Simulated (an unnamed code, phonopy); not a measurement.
# KBr: B_T against temperature, fitted and tested on a withheld row

System: KBr, 1 K and 1 Br in the cell, space group Fm-3m. Cell as run: a = 4.505, b = 4.505, c = 4.505 Å, angles 60.0, 60.0, 60.0°, 2 atoms. From the study “How KBr (Fm-3m) expands on warming”.

Method: DFT LDA, scalar-relativistic, plane waves, PAW (unnamed code).

Phonopy-qha, vinet fit of F(V) at each temperature.

Results; the value marked ? is withheld:

| temperature (K) | B_T (GPa) |
| --- | --- |
| 75 | 19.34 |
| 100 | 19.08 |
| 125 | 18.81 |
| 150 | 18.53 |
| 175 | 18.24 |
| 200 | 17.95 |
| 225 | 17.65 |
| 250 | 17.35 |
| 275 | 17.05 |
| 300 | 16.74 |
| 325 | 16.42 |
| 350 | ? |
| 375 | 15.78 |
| 400 | 15.46 |
| 425 | 15.12 |
| 450 | 14.79 |
| 475 | 14.45 |

Choose a law, fit it, and give the withheld B_T (temperature = 350 K).

**Law.** Once most modes are excited, both the growth of the volume and the vibrations' own part of the curvature go almost in proportion to T, so B_T is close to a straight line. Only rows from 300 K up are used. In symbols, B_T = c0 + c1 τ, τ = T/100 K, with B_T in GPa.

**Fit.** Least squares on 7 rows: the means are 3.92857 for τ and 15.5371 for the value; the sums about the means are Sxx = 2.46429 and Sxy = -3.21893. So c1 = Sxy/Sxx = -1.3062 and c0 = 15.5371 − c1 × 3.92857 = 20.6688.

| temperature (K) | τ | computed | fit | computed − fit |
| --- | --- | --- | --- | --- |
| 300 | 3 | 16.74 | 16.750 | -0.010 |
| 325 | 3.25 | 16.42 | 16.424 | -0.004 |
| 375 | 3.75 | 15.78 | 15.771 | 0.009 |
| 400 | 4 | 15.46 | 15.444 | 0.016 |
| 425 | 4.25 | 15.12 | 15.117 | 0.003 |
| 450 | 4.5 | 14.79 | 14.791 | -0.001 |
| 475 | 4.75 | 14.45 | 14.464 | -0.014 |

The modulus falls by 1.31 GPa for each 100 K, 7.8 % of its value at 300 K.

**Prediction.** At temperature = 350 K, τ = 3.5, so the law predicts 16.097 GPa. The computed value is 16.11 GPa, 0.013 above the prediction (0.1 % of it). The row lies between fitted rows, so this is an interpolation. The miss is 1.3 times the rms residual of the fit, 0.010.

Measured cost of this study's runs, whether or not they are used above (unnamed code, LDA, KBr, 2 atoms), all on 4 threads of Intel Xeon Platinum 8259CL at 2.50GHz (Skylake/Cascade Lake), shared host:

| run | k-mesh | cutoff | q-mesh | runs | wall time |
| --- | --- | --- | --- | --- | --- |
| SCF | 6×6×6 | 420 eV | – | 1 | 0.48 s |
| cell relaxation | 6×6×6 | 420 eV | – | 2 | 0.94 to 2.3 s each |
| cell relaxation | 8×8×8 | 420 eV | – | 1 | 2 s |
| cell relaxation | 8×8×8 | 550 eV | – | 1 | 1.6 s |
| DFPT phonons and thermal expansion | 8×8×8 | 550 eV | 4×4×4 | 1 | 13 min |

[Hosts, paths, dates, database ids (printed as entryN), source tags and the programs' standing remarks are cut or masked in the printed files.]

[A step with changed settings may run another functional than the one named; its input shows which.]

[Pressures of single members of a volume series are the stress at the run's cutoff; with an incomplete basis they can lie off −dE/dV of the same runs, and they are not shown converged.]
